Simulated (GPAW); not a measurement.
SiC (Moissanite), treated twice.

```
Si C
1.0
     3.07600    0.00000    0.00000
    -1.53800    2.66389    0.00000
     0.00000    0.00000    5.04800
Si C
2 2
Direct
  0.33333 0.66667 0.00000
  0.66667 0.33333 0.50000
  0.33333 0.66667 0.38500
  0.66667 0.33333 0.88500
```

The cell and positions come from the Crystallography Open Database and are kept as given unless a step says otherwise.

The first (GPAW, one-shot HSE06 on PBE, PAW, 6×6×4 mesh, static) moved the gap on the mesh from 2.31 eV to 3.24 eV.

**Question.** What gap does the second give (GPAW, G0W0 on PBE, PAW, 6×6×4 mesh, 226 bands, screening to 180 eV, Godby-Needs plasmon pole)?

3.09 eV, that is −0.15 eV from the first. The hybrid holds a fixed share of exchange, while G0W0 computes the screening of this system.

These stock PAW sets were not made for GW.

In the G0W0 run levels were corrected at 3 k points alone, so a gap called «on the mesh» is the least over those, and an edge elsewhere would be missed.

Measured cost of this study's runs, whether or not they are used above (GPAW, SiC, 4 atoms, cutoff 600 eV), all on 8 MPI ranks of AMD EPYC 7R43 (Zen 3), shared host:

| run | level | k-mesh | bands | screening cutoff | frequencies | wall time |
| --- | --- | --- | --- | --- | --- | --- |
| SCF | PBE | 9×9×6 | – | – | – | 8.4 s |
| states at fixed density | PBE | 6×6×4 | 498 | – | – | 15 s |
| G0W0 | PBE | 6×6×4 | 226 | 180 eV | plasmon pole | 4.7 min |
| hybrid levels | HSE06 on PBE | 6×6×4 | – | – | – | 6 s |

Each time is that of one step. Some steps read the files of earlier runs, which need not all be listed here.

[Paths, hosts, dates, memory and timing lines, banners, echoed tables and standing remarks are left out of the program output.]

[Logs are printed without paths, hosts, clocks, repeated set-up lines and the standing remarks that a program may print on its own settings, such as how far it seeks lower states.]

[Runs of the session that timed out or met a known fault of the program may be left out.]

[Hosts, paths, dates, database ids (printed as entryN), source tags and the programs' standing remarks are cut or masked in the printed files.]
